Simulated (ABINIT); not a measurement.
# Excitons of ZnSe (Stilleite) on ever denser meshes, part 2 of 3

Aim: follow the lowest exciton of ZnSe (Stilleite) as the mesh is refined.

ABINIT 10.8.3; PBE and many-body steps on it, plane waves. Known limits of the many-body steps: not at the basis limit; no spin-orbit coupling; coarse k mesh; bindings not settled in the k mesh.

So far. Step 5 (Dielectric constant by perturbation theory): The field response gives a mean ε∞ of 7.39, which the model screening below takes as its input. Step 6 (Excitons): The lowest state lies at 1.802 eV, 0.207 eV under the direct gap.

## Step 7: Model screening

Level of this step: Bethe-Salpeter equation on PBE with a scissors shift, plane waves, norm-conserving pseudopotentials (ABINIT).

run.abi

```
acell 3*1.0 Angstrom
rprim 
  -0.000000000000 2.833800000000 2.833800000000
  2.833800000000 -0.000000000000 2.833800000000
  2.833800000000 2.833800000000 0.000000000000
ntypat 2
znucl 30 34
natom 2
typat 1 2
xred 
  0.000000000000 0.000000000000 0.000000000000
  0.250000000000 0.250000000000 0.250000000000
pp_dirpath "pseudos"
pseudos "Zn.upf, Se.upf"
ecut 48
ngkpt 4 4 4
nshiftk 1
shiftk 0 0 0
kptopt 1
chksymbreak 0
istwfk *1
occopt 1
irdwfk 1
optdriver 99
bs_calctype 1
mbpt_sciss 0.720 eV
bs_loband 20
nband 23
bs_exchange_term 1
bs_coulomb_term 21
bs_coupling 0
bs_algorithm 1
bs_freq_mesh 0 5 0.05 eV
zcut 0.1 eV
ecuteps 3
ecutwfn 24
inclvkb 2
mdf_epsinf 7.39
irdden 1
indata_prefix "in"
outdata_prefix "out"
tmpdata_prefix "tmp"
```

Started as:

```console
OMP_NUM_THREADS=1 mpirun -n 8 abinit run.abi > log
```

Numbers of over 12 decimals in the logs are rounded to 6 here.

The program printed:

```text
.Version 10.8.3 of ABINIT. v10.8.2 released Aug 2026.

 Symmetries : space group F-4 3 m (#216); Bravais cF (face-center cubic)
[... echo of the input left out ...]
== DATASET  1 ==================================================================
-   mpi_nproc: 8, omp_nthreads: 1 (-1 if OMP is not activated)

--- !DatasetInfo
iteration_state: {dtset: 1, }
dimensions: {natom: 2, nkpt: 8, mband: 23, nsppol: 1, nspinor: 1, nspden: 1, mpw: 1759, }
cutoff_energies: {ecut:  24.0, pawecutdg:  -1.0, }
electrons: {nelect:   4.40000000E+01, charge:   0.00000000E+00, occopt:   1.00000000E+00, tsmear:   1.00000000E-02, }

 Exciton: Calculation of dielectric properties by solving the Bethe-Salpeter equation
 in frequency domain and reciprocal space on a transitions basis set.
 Based on a program developed by L. Reining, V. Olevano, F. Sottile,
 S. Albrecht, and G. Onida. Incorporated in ABINIT by M. Giantomassi.

.Using double precision arithmetic ; gwpc =  8

[... cell and pseudopotentials left out ...]
--------------------------------------------------------------------------------

 ==== K-mesh for the wavefunctions ====
 Number of points in the irreducible wedge :     8
[... list of points left out ...]
 Together with 24 symmetry operations and time-reversal symmetry
 yields    64 points in the full Brillouin Zone.

 ==== Q-mesh for the screening function ====
 Number of points in the irreducible wedge :     8
[... list of points left out ...]
 Together with 24 symmetry operations and time-reversal symmetry
 yields    64 points in the full Brillouin Zone.

 vcoul_init : cutoff-mode = AUXILIARY_FUNCTION
 q-points for optical limit:   1
     1)      0.000010    0.000020    0.000030
 setmesh: FFT mesh size selected  =    24x   24x   24
[...]
q = (  0.852292  0.852292  0.000000) [r.l.u.]
 Number of electrons calculated from density =   43.7550; Expected =   44.0000
 average of density, n =  0.142460
 r_s =    1.1878
 omega_plasma =   36.4085 [eV]

. Writing resonant excitonic Hamiltonian on file out_BSR; file size=   0.00 [Gb].
 Direct diagonalization of the resonant excitonic Hamiltonian, Matrix size= 192
. Using LAPACK sequential version.
 Excitonic eigenvalues in eV up to n=   32
   1.63707   1.63717   1.63718   3.50714   3.51292   3.51302   3.56385   3.56678
   3.56686   3.58141   3.58143   3.58299   3.58304   3.58305   3.58368   3.58369
   3.58875   3.58886   3.58887   3.76085   3.76094   3.76703   3.76948   3.76961
   3.77159   3.77301   3.77303   5.37159   5.37856   5.38014   5.38969   5.39050

 First excitonic eigenvalue=    1.64 [eV]
 Last  excitonic eigenvalue=   10.54 [eV]

 GW  direct gap       2.01  0.00 [eV]
 EXC direct gap       1.64  0.00 [eV]
 EXC binding energy   0.37  0.00 [eV]

 Excitonic eigenvalues up to the GW energy gap [eV]
  1 (  1.64  0.00)
  2 (  1.64  0.00)
  3 (  1.64  0.00)

 Macroscopic dielectric function:
 omega [eV] <KS_RPA_nlf>  <GW_RPA_nlf>  <BSE>
   0.0000  12.5751   0.0000   9.6548   0.0000  11.3942   0.0000
   0.0500  12.5844   0.0380   9.6576   0.0113  11.3996   0.0217
   0.1000  12.6124   0.0767   9.6661   0.0228  11.4157   0.0437
[...]
0.4000  13.2229   0.3641   9.8408   0.0971  11.7553   0.1933
   0.4500  13.4154   0.4315   9.8923   0.1112  11.8578   0.2241

 Writing KS-RPA macroscopic dielectric function without local fields to file: out_RPA_NLF_MDF
 Writing GW-RPA macroscopic dielectric function without local fields to file: out_GW_NLF_MDF
 Writing EXC Macroscopic dielectric function to file: out_EXC_MDF

== END DATASET(S) ==============================================================
================================================================================

 -outvars: echo values of variables after computation  --------
           etotal      0.0000000000E+00
            nband          23
             nkpt           8
          spgroup         216
 [... the other variables as echoed above ...]

 Calculation completed.
```

It took 3.5 s on 8 MPI ranks of Arm Neoverse V1, shared host; peak memory 0.64 GiB; 27 s of CPU time.

This step gave:

```
direct gap of the transition levels                            : 2.009 eV
transitions in the window                                      : 192
first strong exciton (over a fiftieth of the strongest listed) : 1.637 eV
lowest state                                                   : 1.637 eV
binding of the lowest state below the direct gap               : 0.3719 eV
Coulomb term of one mesh cell                                  : 0.3874 eV
```

The binding is 0.96 times the screened Coulomb term of one mesh cell (0.39 eV), so it is not shown settled.

The lowest state lies at 1.637 eV, 0.372 eV under the direct gap.

Mean over the three Cartesian directions of q; broadening 0.1 eV; transition window only. Limits: finite bands, cutoff and mesh; no spin-orbit coupling; coarse k mesh; exciton not shown settled in the k mesh. Table of ε₂ by photon energy; read off at these points:

| photon energy (eV) | BSE | no electron-hole interaction | Kohn-Sham, no shift |
| --- | --- | --- | --- |
| 0.00 | 0 | 0 | 0 |
| 0.15 | 0.0661 | 0.0343 | 0.117 |
| 0.25 | 0.113 | 0.0582 | 0.203 |
| 0.40 | 0.193 | 0.0971 | 0.364 |
| 0.55 | 0.295 | 0.142 | 0.600 |
| 0.70 | 0.434 | 0.198 | 1 |
| 0.80 | 0.563 | 0.243 | 1.47 |
| 0.95 | 0.856 | 0.332 | 2.97 |
| 1.10 | 1.40 | 0.460 | 8.13 |
| 1.20 | 2.08 | 0.584 | 20.7 |
| 1.35 | 4.49 | 0.873 | 26.8 |
| 1.50 | 14.3 | 1.43 | 6.86 |
| 1.60 | 36.0 | 2.15 | 3.60 |
| 1.65 | 40.3 | 2.73 | 2.79 |
| 1.75 | 18.1 | 4.88 | 1.86 |
| 1.90 | 5.36 | 17.0 | 1.23 |
| 2.05 | 2.51 | 31.6 | 0.974 |
| 2.15 | 1.78 | 12.4 | 0.911 |
| 2.30 | 1.28 | 4.07 | 0.925 |
| 2.45 | 1.09 | 2.03 | 1.07 |
| 2.55 | 1.07 | 1.48 | 1.26 |
| 2.70 | 1.17 | 1.09 | 1.81 |
| 2.85 | 1.48 | 0.945 | 3.09 |
| 2.95 | 1.87 | 0.928 | 5.10 |
| 3.10 | 3.08 | 1.01 | 15.5 |
| 3.25 | 6.58 | 1.24 | 38.3 |
| 3.40 | 21.9 | 1.73 | 26.1 |
| 3.50 | 47.8 | 2.37 | 14.3 |
| 3.65 | 20.3 | 4.58 | 4.78 |
| 3.80 | 13.1 | 13.0 | 2.49 |
| 3.90 | 6.30 | 32.2 | 1.87 |
| 4.05 | 2.85 | 27.5 | 1.44 |
| 4.20 | 1.80 | 16.9 | 1.31 |
| 4.30 | 1.48 | 7.47 | 1.34 |
| 4.45 | 1.27 | 3.25 | 1.58 |
| 4.60 | 1.27 | 1.98 | 2.17 |
| 4.75 | 1.47 | 1.49 | 3.69 |
| 4.85 | 1.78 | 1.36 | 6.23 |
| 5.00 | 2.77 | 1.34 | 20.0 |

## Step 8: Empty states on the mesh, 6×6×6 mesh, 34 bands

This step: DFT, PBE, plane waves, norm-conserving pseudopotentials.

run.abi

```
acell 3*1.0 Angstrom
rprim 
  -0.000000000000 2.833800000000 2.833800000000
  2.833800000000 -0.000000000000 2.833800000000
  2.833800000000 2.833800000000 0.000000000000
ntypat 2
znucl 30 34
natom 2
typat 1 2
xred 
  0.000000000000 0.000000000000 0.000000000000
  0.250000000000 0.250000000000 0.250000000000
pp_dirpath "pseudos"
pseudos "Zn.upf, Se.upf"
ecut 48
ngkpt 6 6 6
nshiftk 1
shiftk 0 0 0
kptopt 1
chksymbreak 0
iscf -2
irdden 1
istwfk *1
nband 34
nbdbuf 4
tolwfr 1e-09
nstep 60
prtvol 0
indata_prefix "in"
outdata_prefix "out"
tmpdata_prefix "tmp"
```

The program printed:

```text
.Version 10.8.3 of ABINIT. v10.8.2 released Aug 2026.

 Symmetries : space group F-4 3 m (#216); Bravais cF (face-center cubic)
[... echo of the input left out ...]
== DATASET  1 ==================================================================
-   mpi_nproc: 8, omp_nthreads: 1 (-1 if OMP is not activated)

--- !DatasetInfo
iteration_state: {dtset: 1, }
dimensions: {natom: 2, nkpt: 16, mband: 34, nsppol: 1, nspinor: 1, nspden: 1, mpw: 4910, }
cutoff_energies: {ecut:  48.0, pawecutdg:  -1.0, }
[...]
-0.08738   -0.07385   -0.07385    0.15304    0.15304    0.15304    0.20039    0.36671
   0.36671    0.36671    0.51812    0.57540    0.57540    0.63314    0.63314    0.63314
   0.73727    1.11699
 prteigrs : prtvol=0 or 1, do not print more k-points.

== END DATASET(S) ==============================================================
================================================================================

 -outvars: echo values of variables after computation  --------
            nband          34
             nkpt          16
          spgroup         216
 [... the other variables as echoed above ...]

 Calculation completed.
```

Run time: 7.8 s. Hardware: 8 MPI ranks; peak memory 0.55 GiB.

This step gave:

* gap: 1.288 eV
* k of the valence top: 0, 0, 0
* k of the conduction bottom: 0, 0, 0
* least direct gap: 1.288 eV
* k points computed: 16
* lowest point of the top converged band, above the valence top: 12.58 eV

On this mesh the gap is 1.288 eV.

## Step 9: k mesh (6×6×6)

This step: Bethe-Salpeter equation on PBE with a scissors shift, plane waves, norm-conserving pseudopotentials.

run.abi: that of step 8 with these lines changed.

```diff
@@ -20,10 +20,21 @@
 chksymbreak 0
-iscf -2
+istwfk *1
+occopt 1
+irdwfk 1
+optdriver 99
+bs_calctype 1
+mbpt_sciss 0.720 eV
+bs_loband 20
+nband 23
+bs_exchange_term 1
+bs_coulomb_term 21
+bs_coupling 0
+bs_algorithm 1
+bs_freq_mesh 0 5 0.05 eV
+zcut 0.1 eV
+ecuteps 3
+ecutwfn 24
+inclvkb 2
+mdf_epsinf 7.39
 irdden 1
-istwfk *1
-nband 34
-nbdbuf 4
-tolwfr 1e-09
-nstep 60
-prtvol 0
 indata_prefix "in"
```

The program printed:

```text
.Version 10.8.3 of ABINIT. v10.8.2 released Aug 2026.

 Symmetries : space group F-4 3 m (#216); Bravais cF (face-center cubic)
[... echo of the input left out ...]
== DATASET  1 ==================================================================
-   mpi_nproc: 8, omp_nthreads: 1 (-1 if OMP is not activated)

--- !DatasetInfo
iteration_state: {dtset: 1, }
dimensions: {natom: 2, nkpt: 16, mband: 23, nsppol: 1, nspinor: 1, nspden: 1, mpw: 1759, }
cutoff_energies: {ecut:  24.0, pawecutdg:  -1.0, }
electrons: {nelect:   4.40000000E+01, charge:   0.00000000E+00, occopt:   1.00000000E+00, tsmear:   1.00000000E-02, }

 Exciton: Calculation of dielectric properties by solving the Bethe-Salpeter equation
 in frequency domain and reciprocal space on a transitions basis set.
 Based on a program developed by L. Reining, V. Olevano, F. Sottile,
 S. Albrecht, and G. Onida. Incorporated in ABINIT by M. Giantomassi.

.Using double precision arithmetic ; gwpc =  8

[... cell and pseudopotentials left out ...]
--------------------------------------------------------------------------------

 ==== K-mesh for the wavefunctions ====
 Number of points in the irreducible wedge :    16
[... list of points left out ...]
 Together with 24 symmetry operations and time-reversal symmetry
 yields   216 points in the full Brillouin Zone.

 ==== Q-mesh for the screening function ====
 Number of points in the irreducible wedge :    16
[... list of points left out ...]
 Together with 24 symmetry operations and time-reversal symmetry
 yields   216 points in the full Brillouin Zone.

 vcoul_init : cutoff-mode = AUXILIARY_FUNCTION
 q-points for optical limit:   1
     1)      0.000010    0.000020    0.000030
 setmesh: FFT mesh size selected  =    24x   24x   24
[...]
q = (  0.852292  0.852292  0.000000) [r.l.u.]
 Number of electrons calculated from density =   43.7555; Expected =   44.0000
 average of density, n =  0.142462
 r_s =    1.1878
 omega_plasma =   36.4087 [eV]

. Writing resonant excitonic Hamiltonian on file out_BSR; file size=   0.00 [Gb].
 Direct diagonalization of the resonant excitonic Hamiltonian, Matrix size= 648
. Using LAPACK sequential version.
 Excitonic eigenvalues in eV up to n=   32
   1.75015   1.75017   1.75017   3.22560   3.22596   3.22597   3.26168   3.26169
   3.26169   3.26458   3.26459   3.27757   3.27759   3.27760   3.27921   3.27922
   3.27922   3.27956   3.27956   3.78976   3.79382   3.79383   3.80376   3.80637
   3.80639   3.81863   3.81865   3.83038   3.83038   3.83040   3.83048   3.83050

 First excitonic eigenvalue=    1.75 [eV]
 Last  excitonic eigenvalue=   10.05 [eV]

 GW  direct gap       2.01  0.00 [eV]
 EXC direct gap       1.75  0.00 [eV]
 EXC binding energy   0.26  0.00 [eV]

 Excitonic eigenvalues up to the GW energy gap [eV]
  1 (  1.75  0.00)
  2 (  1.75  0.00)
  3 (  1.75  0.00)

 Macroscopic dielectric function:
 omega [eV] <KS_RPA_nlf>  <GW_RPA_nlf>  <BSE>
   0.0000   7.2399   0.0000   5.9552   0.0000   6.6322   0.0000
   0.0500   7.2431   0.0131   5.9563   0.0044   6.6339   0.0070
   0.1000   7.2528   0.0265   5.9596   0.0089   6.6392   0.0141
[...]
0.4000   7.4620   0.1232   6.0275   0.0375   6.7473   0.0605
   0.4500   7.5271   0.1452   6.0474   0.0428   6.7794   0.0695

 Writing KS-RPA macroscopic dielectric function without local fields to file: out_RPA_NLF_MDF
 Writing GW-RPA macroscopic dielectric function without local fields to file: out_GW_NLF_MDF
 Writing EXC Macroscopic dielectric function to file: out_EXC_MDF

== END DATASET(S) ==============================================================
================================================================================

 -outvars: echo values of variables after computation  --------
           etotal      0.0000000000E+00
            nband          23
             nkpt          16
          spgroup         216
 [... the other variables as echoed above ...]

 Calculation completed.
```

Run time: 10 s. Hardware: 8 MPI ranks; peak memory 0.87 GiB.

Numbers from this step:

- direct gap of the transition levels: 2.009 eV
- transitions in the window: 648
- first strong exciton (over a fiftieth of the strongest listed): 1.750 eV
- lowest state: 1.750 eV
- binding of the lowest state below the direct gap: 0.2588 eV
- Coulomb term of one mesh cell: 0.2583 eV

The binding is 1.0 times the screened Coulomb term of one mesh cell (0.26 eV), so it is not shown settled.

The lowest state lies at 1.750 eV, 0.259 eV under the direct gap.

The window of bands is narrower than in the first exciton run, so this row is not like for like with it.

## Step 10: Empty states on the mesh, 8×8×8 mesh, 34 bands

This step: DFT, PBE, plane waves, norm-conserving pseudopotentials.

run.abi

```
acell 3*1.0 Angstrom
rprim 
  -0.000000000000 2.833800000000 2.833800000000
  2.833800000000 -0.000000000000 2.833800000000
  2.833800000000 2.833800000000 0.000000000000
ntypat 2
znucl 30 34
natom 2
typat 1 2
xred 
  0.000000000000 0.000000000000 0.000000000000
  0.250000000000 0.250000000000 0.250000000000
pp_dirpath "pseudos"
pseudos "Zn.upf, Se.upf"
ecut 48
ngkpt 8 8 8
nshiftk 1
shiftk 0 0 0
kptopt 1
chksymbreak 0
iscf -2
irdden 1
istwfk *1
nband 34
nbdbuf 4
tolwfr 1e-09
nstep 60
prtvol 0
indata_prefix "in"
outdata_prefix "out"
tmpdata_prefix "tmp"
```

The program printed:

```text
.Version 10.8.3 of ABINIT. v10.8.2 released Aug 2026.

 Symmetries : space group F-4 3 m (#216); Bravais cF (face-center cubic)
[... echo of the input left out ...]
== DATASET  1 ==================================================================
-   mpi_nproc: 8, omp_nthreads: 1 (-1 if OMP is not activated)

--- !DatasetInfo
iteration_state: {dtset: 1, }
dimensions: {natom: 2, nkpt: 29, mband: 34, nsppol: 1, nspinor: 1, nspden: 1, mpw: 4910, }
cutoff_energies: {ecut:  48.0, pawecutdg:  -1.0, }
[...]
-0.08738   -0.07385   -0.07385    0.15304    0.15304    0.15304    0.20039    0.36671
   0.36671    0.36671    0.51812    0.57540    0.57540    0.63314    0.63314    0.63314
   0.73727    1.11699
 prteigrs : prtvol=0 or 1, do not print more k-points.

== END DATASET(S) ==============================================================
================================================================================

 -outvars: echo values of variables after computation  --------
            nband          34
             nkpt          29
          spgroup         216
 [... the other variables as echoed above ...]

 Calculation completed.
```

Elapsed: 13 s, on 8 MPI ranks; peak memory 0.59 GiB.

This step gave:

| Item | Value |
| --- | --- |
| gap | 1.288 eV |
| k of the valence top | 0, 0, 0 |
| k of the conduction bottom | 0, 0, 0 |
| least direct gap | 1.288 eV |
| k points computed | 29 |
| lowest point of the top converged band, above the valence top | 12.46 eV |

On this mesh the gap is 1.288 eV.

## Step 11: k mesh (8×8×8)

This step: Bethe-Salpeter equation on PBE with a scissors shift, plane waves, norm-conserving pseudopotentials.

run.abi: that of step 10 with these lines changed.

```diff
@@ -20,10 +20,21 @@
 chksymbreak 0
-iscf -2
+istwfk *1
+occopt 1
+irdwfk 1
+optdriver 99
+bs_calctype 1
+mbpt_sciss 0.720 eV
+bs_loband 20
+nband 23
+bs_exchange_term 1
+bs_coulomb_term 21
+bs_coupling 0
+bs_algorithm 1
+bs_freq_mesh 0 5 0.05 eV
+zcut 0.1 eV
+ecuteps 3
+ecutwfn 24
+inclvkb 2
+mdf_epsinf 7.39
 irdden 1
-istwfk *1
-nband 34
-nbdbuf 4
-tolwfr 1e-09
-nstep 60
-prtvol 0
 indata_prefix "in"
```

The program printed:

```text
.Version 10.8.3 of ABINIT. v10.8.2 released Aug 2026.

 Symmetries : space group F-4 3 m (#216); Bravais cF (face-center cubic)
[... echo of the input left out ...]
== DATASET  1 ==================================================================
-   mpi_nproc: 8, omp_nthreads: 1 (-1 if OMP is not activated)

--- !DatasetInfo
iteration_state: {dtset: 1, }
dimensions: {natom: 2, nkpt: 29, mband: 23, nsppol: 1, nspinor: 1, nspden: 1, mpw: 1759, }
cutoff_energies: {ecut:  24.0, pawecutdg:  -1.0, }
[...]
Writing KS-RPA macroscopic dielectric function without local fields to file: out_RPA_NLF_MDF
 Writing GW-RPA macroscopic dielectric function without local fields to file: out_GW_NLF_MDF
 Writing EXC Macroscopic dielectric function to file: out_EXC_MDF

== END DATASET(S) ==============================================================
================================================================================

 -outvars: echo values of variables after computation  --------
           etotal      0.0000000000E+00
            nband          23
             nkpt          29
          spgroup         216
 [... the other variables as echoed above ...]

 Calculation completed.
```

Wall time 50 s (8 MPI ranks); peak memory 1.3 GiB; 6.6 min of CPU time.

This step gave:

```yaml
direct_gap_of_the_transition_levels: 2.009 eV
transitions_in_the_window: 1536
first_strong_exciton_over_a_fiftieth_of_the_strongest_listed: 1.812 eV
lowest_state: 1.812 eV
binding_of_the_lowest_state_below_the_direct_gap: 0.1964 eV
coulomb_term_of_one_mesh_cell: 0.1937 eV
```

The binding is 1.0 times the screened Coulomb term of one mesh cell (0.19 eV), so it is not shown settled.

The lowest state lies at 1.812 eV, 0.196 eV under the direct gap.

The ε₂ has structure finer than the step of the table below, so its rows give means over 0.2 eV, whole bins alone (the curve runs from 0 to 5 eV). Peaks (eV: height): BSE 1.80: 5.50, 2.90: 8.43, 3.70: 13.8, 4.50: 10.3, 4.75: 10.7; no electron-hole interaction 2.00: 4.69, 3.15: 6.48, 4.00: 10.4, 4.95: 11.1; Kohn-Sham, no shift 1.30: 4.65, 2.45: 6.16, 3.25: 10.4, 4.25: 11.2.

Mean over the three Cartesian directions of q; broadening 0.1 eV; transition window only. Limits: finite bands, cutoff and mesh; no spin-orbit coupling; exciton not shown settled in the k mesh. Table of ε₂ by photon energy; means over each step:

| photon energy (eV) | BSE | no electron-hole interaction | Kohn-Sham, no shift |
| --- | --- | --- | --- |
| 0.2 | 0.0166 | 0.0113 | 0.0299 |
| 0.4 | 0.0348 | 0.0234 | 0.0664 |
| 0.6 | 0.0564 | 0.0372 | 0.122 |
| 0.8 | 0.0852 | 0.0544 | 0.236 |
| 1.0 | 0.129 | 0.0778 | 0.613 |
| 1.2 | 0.208 | 0.114 | 2.82 |
| 1.4 | 0.403 | 0.181 | 2.47 |
| 1.6 | 1.27 | 0.348 | 0.651 |
| 1.8 | 4.34 | 1.10 | 0.449 |
| 2.0 | 1.63 | 3.68 | 0.583 |
| 2.2 | 0.652 | 1.33 | 1.43 |
| 2.4 | 0.634 | 0.522 | 4.98 |
| 2.6 | 1.13 | 0.478 | 2.32 |
| 2.8 | 4.36 | 0.768 | 1.33 |
| 3.0 | 5.64 | 2.63 | 2.72 |
| 3.2 | 1.92 | 4.71 | 8.49 |
| 3.4 | 2.47 | 1.55 | 8.68 |
| 3.6 | 8.75 | 1.55 | 3.11 |
| 3.8 | 11.9 | 4.61 | 2.97 |
| 4.0 | 5.67 | 9.93 | 6.87 |
| 4.2 | 2.90 | 6.21 | 9.50 |
| 4.4 | 6.89 | 2.48 | 9.62 |
| 4.6 | 8.77 | 4.47 | 5.97 |
| 4.8 | 9.47 | 7.62 | 4.05 |

The window of bands is narrower than in the first exciton run, so this row is not like for like with it.

[end of part 2 of 3]

[Paths, hosts, dates, memory and timing lines, banners, echoed tables and standing remarks are left out of the program output.]

[Logs are printed without paths, hosts, clocks, repeated set-up lines and the standing remarks that a program may print on its own settings, such as how far it seeks lower states.]

[Runs of the session that timed out or met a known fault of the program may be left out.]

[Hosts, paths, dates, database ids (printed as entryN), source tags and the programs' standing remarks are cut or masked in the printed files.]

[G0W0 gaps are taken among the corrected bands and points alone; a level outside them can change the order at an edge.]

[Where the unnamed code stands beside ABINIT at settings called matched, ABINIT's density can come from a denser mesh and the files from another edition; pairs whose starting gaps differed by over 0.03 eV were left out, so agreement reads better than it is.]
